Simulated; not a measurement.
## Magnetic state of Fe3Ge from several starts: cost of one run

PBEsol; plane-wave spin-polarised DFT, collinear, PAW, self-consistent single point; PAW set soft_1. The cell holds 4 atoms.

File input.yaml:

```yaml
crystal:
  lattice:
    - [0.0, 2.8755854299, 2.8755854299]
    - [2.8755854299, 0.0, 2.8755854299]
    - [2.8755854299, 2.8755854299, 0.0]
  atoms:
    - { symbol: Fe, position: [0.5, 0.5, 0.5], spin: 2.8 }
    - { symbol: Fe, position: [0.25, 0.25, 0.25], spin: -2.8 }
    - { symbol: Fe, position: [0.75, 0.75, 0.75], spin: -2.8 }
    - { symbol: Ge, position: [0.0, 0.0, 0.0] }
magnetization:
  spin_polarized: true
kpoints:
  mp_grid: { grid: [12, 12, 12] }
hamiltonian:
  xc: pbesol
  pseudopotentials: { kind: paw, paw: { folder: soft_1 }, xc_functional: pbe }
scf:
  occupations: { method: fermi_dirac, width: 0.1 }
  lower_state_search: "off"
checkpoint:
  write: ground.run
  compress: false
  write_wavefunctions: false
  write_every: 100000
```

Run with:

```bash
> dft run input.yaml --threads 4 --pin off --max-ram 8192MiB --backend cpu --events-out ev --progress --plain --runs-dir out
```

The cutoff in use is 420 eV. For reference, a run of the same kind (8 atoms, 98 k-points, 85 bands, 1,853 plane waves and two spins; 68 SCF cycles) took 4.8 min and 3 GiB on the same hardware.

**Question.** How long does this run take on 4 threads of AMD EPYC 7R43, shared host, and how much memory does it need?

A cutoff of 420 eV is a sphere of radius 10.5 Å⁻¹, so a cell of 48 Å³ holds about V·G³/6π² = 929 plane waves. Symmetry cuts the 12×12×12 mesh from 1728 to 72 points. The run has 72 k-points, 43 bands, 941 plane waves and two spins. Taking the work of a cycle as k-points × spins × bands × plane waves, that is 0.19 times the reference, or 54 s at the reference's 68 cycles. The run needed 78 SCF cycles, which makes it about 62 s. One copy of the wavefunctions takes 0.087 GiB at 16 bytes a coefficient, against 0.46 GiB in the reference; grids, projectors and work arrays come on top. Measured: about 63 s, with a peak of 1.1 GiB. The estimate holds within 25 %.

[Logs and program files are shortened in this print: banners, set-up blocks, solver, clock and traceback lines can be left out without a mark of their own.]

[Logs are printed without paths, hosts, clocks, repeated set-up lines and the standing remarks that a program may print on its own settings, such as how far it seeks lower states.]

[Hosts, paths, dates, database ids (printed as entryN), source tags and the programs' standing remarks are cut or masked in the printed files.]

[Where a cell is said to come from a database of computed structures, the database is the Materials Project.]
